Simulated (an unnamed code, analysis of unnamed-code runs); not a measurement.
# SrClF (P4/nmm):V_Cl, thermodynamic levels from a 192-atom cell

Wanted: the transition levels of a vacancy in SrClF (P4/nmm), from a cell of 192 host atoms with 1 Cl taken out.

Calculated with the unnamed code; place-levels on LDA runs: charge-transition levels and formation energies with image-charge correction and potential alignment at the atomic sites.

### Step 1. Set-up

The cell holds 191 atoms: 64 Sr, 63 Cl and 64 F. Cell: a = 17.721 Å, b = 17.721 Å, c = 17.721 Å, α = 126.1°, β = 126.1°, γ = 79.8°. It derives from SrClF (space group P4/nmm). Nearest the centre at fractional (0.411, 0.286, 0.375): Sr7 at 3.00 Å, Sr121 at 3.03 Å, Sr96 at 3.03 Å, Sr3 at 3.03 Å, Sr4 at 3.03 Å, F117 at 3.15 Å, F19 at 3.15 Å, F137 at 3.15 Å.

Screening for the image-charge correction: ε∞ = (3.08, 3.08, 3.02), ε0 = (7.75, 7.75, 7.61), computed on the host (DFPT, PBEsol, on the LDA cell), and a cell off the functional's own equilibrium shifts the ionic part.

The cell's shortest repeat is 16.1 Å.

### Step 2. The runs of each charge state

A transition level is the Fermi level at which two charge states cost the same, so each charge needs its own total energy, at its own relaxed structure.

Random displacements of about 0.08 Å break the site symmetry at the start, so that the relaxation can reach a distorted minimum if there is one. Forces are taken at the zone centre alone. The cell holds 1 electron fewer than the neutral one, with a uniform background that keeps it neutral on the whole.

The sampling was tested on the host first: at the k-points planned (1x1x1 Gamma-centred) its energy lies 0.000 eV an atom from the dense-mesh value, under the bound of 0.02 eV set for this test; that bounds the host's error, not the defect's.

One of the inputs; charge, spin and start change from state to state.

qp1.relax_smeared/input.yaml

```yaml
crystal:
  lattice:
    - [-4.01812319, 4.01812319, 6.79819513]
    - [4.01812319, -4.01812319, 6.79819513]
    - [4.01812319, 4.01812319, -6.79819513]
  atoms:
    - { symbol: Sr, position: [0.14903025, 0.39903025, 0.75] }
    - { symbol: Sr, position: [0.14903025, 0.89903025, 0.25] }
    - { symbol: Sr, position: [0.64903025, 0.39903025, 0.25] }
    - { symbol: Sr, position: [0.64903025, 0.89903025, 0.75] }
    - { symbol: Sr, position: [0.10096975, 0.35096975, 0.25] }
    - { symbol: Sr, position: [0.10096975, 0.85096975, 0.75] }
    - { symbol: Sr, position: [0.60096975, 0.35096975, 0.75] }
    - { symbol: Sr, position: [0.60096975, 0.85096975, 0.25] }
    - { symbol: Cl, position: [0.32194742, 0.07194742, 0.75] }
    - { symbol: Cl, position: [0.32194742, 0.57194742, 0.25] }
    - { symbol: Cl, position: [0.82194742, 0.07194742, 0.25] }
    - { symbol: Cl, position: [0.82194742, 0.57194742, 0.75] }
    - { symbol: Cl, position: [0.42805258, 0.17805258, 0.25] }
    - { symbol: Cl, position: [0.42805258, 0.67805258, 0.75] }
    - { symbol: Cl, position: [0.92805258, 0.17805258, 0.75] }
    - { symbol: Cl, position: [0.92805258, 0.67805258, 0.25] }
    - { symbol: F, position: [0.25, 0.25, 0.5] }
    - { symbol: F, position: [0.25, 0.75, 0.0] }
    - { symbol: F, position: [0.75, 0.25, 0.0] }
    - { symbol: F, position: [0.75, 0.75, 0.5] }
    - { symbol: F, position: [0.0, 0.0, 0.0] }
    - { symbol: F, position: [0.0, 0.5, 0.5] }
    - { symbol: F, position: [0.5, 0.0, 0.5] }
    - { symbol: F, position: [0.5, 0.5, 0.0] }
  supercell: [2, 2, 2]
  defects: [{ vacancy: 11 }]
total_charge: 1
basis:
  ecutwfc: 420
  xc_grid: 2
hamiltonian:
  xc: lda
kpoints:
  mp_grid: { grid: [1, 1, 1] }
scf:
  occupations: { method: fermi_dirac, width: 0.01 }
  max_iter: 80
output:
  forces: true
  charged_corrections: { epsilon: [3.08, 3.08, 3.02], static_epsilon: [7.75, 7.75, 7.61] }
relax:
  f_tol: 0.01
  max_steps: 80
  random_displacement: { amplitude: 0.08, seed: 7 }
checkpoint:
  write: "../qp1.relax_smeared.run"
  compress: false
  write_wavefunctions: true
  write_every: 100000
```

Started as:

```bash
$ dft run input.yaml --threads 12 --pin off --max-ram 56524MiB --backend cuda --events-out ev --progress --plain --runs-dir out
```

The run of this state that the levels use, under LDA:

qp1.point/input.yaml

```yaml
crystal:
  checkpoint: "../qp1.relax_smeared.run"
  host: checkpoint
total_charge: 1
basis:
  ecutwfc: 420
  xc_grid: 2
hamiltonian:
  xc: lda
kpoints:
  mp_grid: { grid: [1, 1, 1] }
scf:
  occupations: { method: fermi_dirac, width: 0.01 }
  max_iter: 80
output:
  forces: true
  eigenvalues: true
  charged_corrections:
    epsilon: [3.08, 3.08, 3.02]
    static_epsilon: [7.75, 7.75, 7.61]
    defect_position: [0.410974, 0.285974, 0.375]
  eigenstates: { localisation: true }
  populations: true
  band_densities: [{ bands: [v1, v1] }, { bands: [c1, c1] }]
  write_density: true
  write_potential: true
  volumetric_format: npy
checkpoint:
  write: "../qp1.point.run"
  compress: false
  write_wavefunctions: false
  write_every: 100000
```

Relaxations under LDA at the zone centre alone; times on 1 × NVIDIA GB200 with 12 threads of Arm Neoverse V2, shared host:

```tsv
charge	moment (μB)	occupations	outcome	steps	largest displacement against the far atoms (Å)	time
+1	0	fermi-dirac	converged	5	0.18	12 s
0	1	fermi-dirac	converged	5	0.03	16 s
```

Single points under LDA at the zone centre alone; times on 1 × NVIDIA GB200 with 12 threads of Arm Neoverse V2, shared host:

```tsv
charge	moment (μB)	occupations	outcome	time
+1	0	fermi-dirac	converged	7.8 s
0	1	fermi-dirac	converged	19 s
```

Distances (Å) from the ideal centre to the nearest atoms after relaxation with LDA:

```tsv
charge	moment (μB)	1.	2.	3.	4.	5.	6.
0	1	Sr 2.98	Sr 3.03	Sr 3.03	Sr 3.03	Sr 3.04	F 3.13
+1	0	F 3.01	F 3.01	F 3.01	F 3.01	Sr 3.14	Sr 3.14
```

### Step 3. Levels against the band edges, LDA

A charged cell interacts with its images and the background, and its potential has another zero than the host's. place-levels removes the first by a point-charge model, screened by the static dielectric constant since the ions have relaxed around the charge, and the second by comparing potentials at atoms far from the defect.

The host is a run of the defect-free crystal in the same cutoffs, grids and k-points, so that basis and sampling errors cancel in part in the differences. Its band edges come from a run of the primitive cell that searches the zone for them. The host is run in a cell of 24 atoms on a matching mesh. Chemical potentials are energies per atom of Cl (Cl2 molecule), run with the same functional and cutoff.

levels.point.yaml

```yaml
host:
  run: host.point.run
  levels_from: { run: edges.point.run }
states: [qp1.point.run, q0_M1.point.run]
geometry_from:
  qp1.point.run: qp1.relax_smeared.run
  q0_M1.point.run: q0_M1.relax_smeared.run
  host.point.run: host.relax.run
chemical_potentials:
  Cl:
    energy: -1043.763907
    dataset: "<sha256 of the dataset>"
epsilon: [3.08, 3.08, 3.02]
static_epsilon: [7.75, 7.75, 7.61]
vertical:
  - { from: qp1.point.run, to: qp1.point_neutral.run }
```

Started as:

```bash
$ dft place-levels levels.point.yaml -- --threads 12 --pin off --max-ram 56524MiB --backend cuda --max-vram 157GiB
```

Numbers of over 12 decimals in the logs are rounded to 6 here.

Output:

```text
[... repeated set-up lines and file paths are left out, and long positions are rounded to six places ...]
(+1/0) 4.541 eV above the valence edge, 0.996 eV under the conduction edge
formation energy of charge +1: +0.430 eV with the Fermi level at the valence edge
formation energy of charge 0: +4.971 eV with the Fermi level at the valence edge
vertical +1 to 0: no energy, since no alignment is typed
  the change from vertical[0].from (qp1.point.run) to vertical[0].to (qp1.point_neutral.run): by its potential at epsilon [3.08, 3.08, 3.02] it stands at 0.409 0.283 0.375, with an rms radius of about 3.4 Å (2.1 2.1 1.7 Å across the planes of the cell's [...]
  edges by lda of host.levels_from (edges.point.run), its mesh sampled to repeats of 27.19 Å (the valence edge -0.000 eV and the conduction edge -0.000 eV from those of the host's own run), gap 5.537 eV; the host is sampled to repeats of 16.07 Å
  the defect's cells are sampled to repeats of 16.07 Å, like sampling
  charge +1: -337483.1614 eV with its correction of +0.105 eV, at epsilon [7.75, 7.75, 7.61], aligned at sites: -0.0724 eV, mean over 75 atomic sites at or beyond 8.04 Å from the defect at [0.4110, 0.2860, 0.3750], with +0.000136 for the charge's moments and [...]
  charge 0: +0.000 eV for its dipole among its images, +0.000 omitted
  of states[0] (qp1.point.run): its only k-point is the zone centre, where a defect's energies can be off by tenths of an eV or more: see "From the zone centre to a mesh" in the quickstart
  of states[1] (q0_M1.point.run): its only k-point is the zone centre, where a defect's energies can be off by tenths of an eV or more: see "From the zone centre to a mesh" in the quickstart
  of vertical[0].from (qp1.point.run): its only k-point is the zone centre, where a defect's energies can be off by tenths of an eV or more: see "From the zone centre to a mesh" in the quickstart
  vertical[0].to (qp1.point_neutral.run): levels filled in part (TS 0.011 eV): its energy is of no whole electron's
  of vertical[0].to (qp1.point_neutral.run): its only k-point is the zone centre, where a defect's energies can be off by tenths of an eV or more: see "From the zone centre to a mesh" in the quickstart
```

Wall time 0.34 s (12 threads of Arm Neoverse V2, shared host).

Levels between the charges placed, in eV above the valence top:

```tsv
	gap (eV)	(+1/0)
LDA	5.54	4.54
```

Corrections by state:

```tsv
charge	moment (μB)	image terms and alignment (eV)	band filling (eV)	ε used	over the lowest of its charge, as the program ranks them, band filling apart (eV)
+1	0.0	0.105	-	principal values (7.61, 7.75, 7.75)	0.000
0	1.0	0.000	-	-	0.000
```

The charged structures listed were also run neutral, and place-levels reads from each pair, by the potential or the spins, how wide the charge is by which they differ; that can be the carrier of either run.

```tsv
charge	rms radius (Å)	spread where it is widest against the cell (Å)	wide from (Å)	reading
+1	3.4	1.71	1.97	narrow
```

The neutral runs of these pairs need not share the spin of the lowest neutral state, and very wide values only mean spread over the cell.

From the program's caveats on the states, each cut to its opening words:

- charge +1, 0 (1 μB): its only k-point is the zone centre, where a defect's energies can be off by tenths of an eV or more

Chemical potentials of the elements' reference phases, run alike. Formation energies (elemental references), with the Fermi level at the valence top and at the conduction bottom (gap 5.54 eV):

```tsv
charge	at valence top (eV)	at conduction bottom (eV)	correction included (eV)
+1	0.43	5.97	0.10
0	4.97	4.97	0.00
```

```tsv
Fermi level (eV)	lowest formation energy (eV)
0.00	0.43
0.50	0.93
1.01	1.44
1.51	1.94
2.01	2.44
2.51	2.94
3.02	3.45
3.53	3.96
4.03	4.46
4.53	4.96
5.03	4.97
5.54	4.97
```

### Step 4. Results

| Item | Value |
| --- | --- |
| gap of the host | 5.54 eV (LDA) |
| level (plus 1/0) | 4.54 eV above the valence top |
| lowest of the charges placed, just above the valence top (0.02 eV) | +1 |
| lowest of the charges placed, just below the conduction bottom (0.02 eV) | 0 |
| lowest formation energy at mid-gap of the charges run, elemental references | 3.20 eV |

Of the charges placed (0 and +1), the lowest changes at 4.54 eV (+1/0) above the valence top, in a gap of 5.54 eV. Charges above +1 and below 0 were not placed, so these runs say nothing of levels that involve them. States placed: +1 at 0 μB; 0 at 1 μB. Other spin states or structures, where not listed, weren't placed. What this leaves open: LDA makes the gap too small and tends to spread out bound carriers; where a gas molecule sets a chemical potential or the host's formation energy, its binding is uncorrected.

[Logs are printed without paths, hosts, clocks, repeated set-up lines and the standing remarks that a program may print on its own settings, such as how far it seeks lower states.]

[Hosts, paths, dates, database ids (printed as entryN), source tags and the programs' standing remarks are cut or masked in the printed files.]

[Where a table of states has a column of steps, it counts the stored structures, which are thinned; the runs took as many ionic steps or more.]

[A defect's name tells the site on which it was built; relaxed atoms can leave that site.]

[For some hosts the program warned that the k-mesh of the response run may be too coarse for force constants and the static dielectric constant; such warnings are not shown here.]
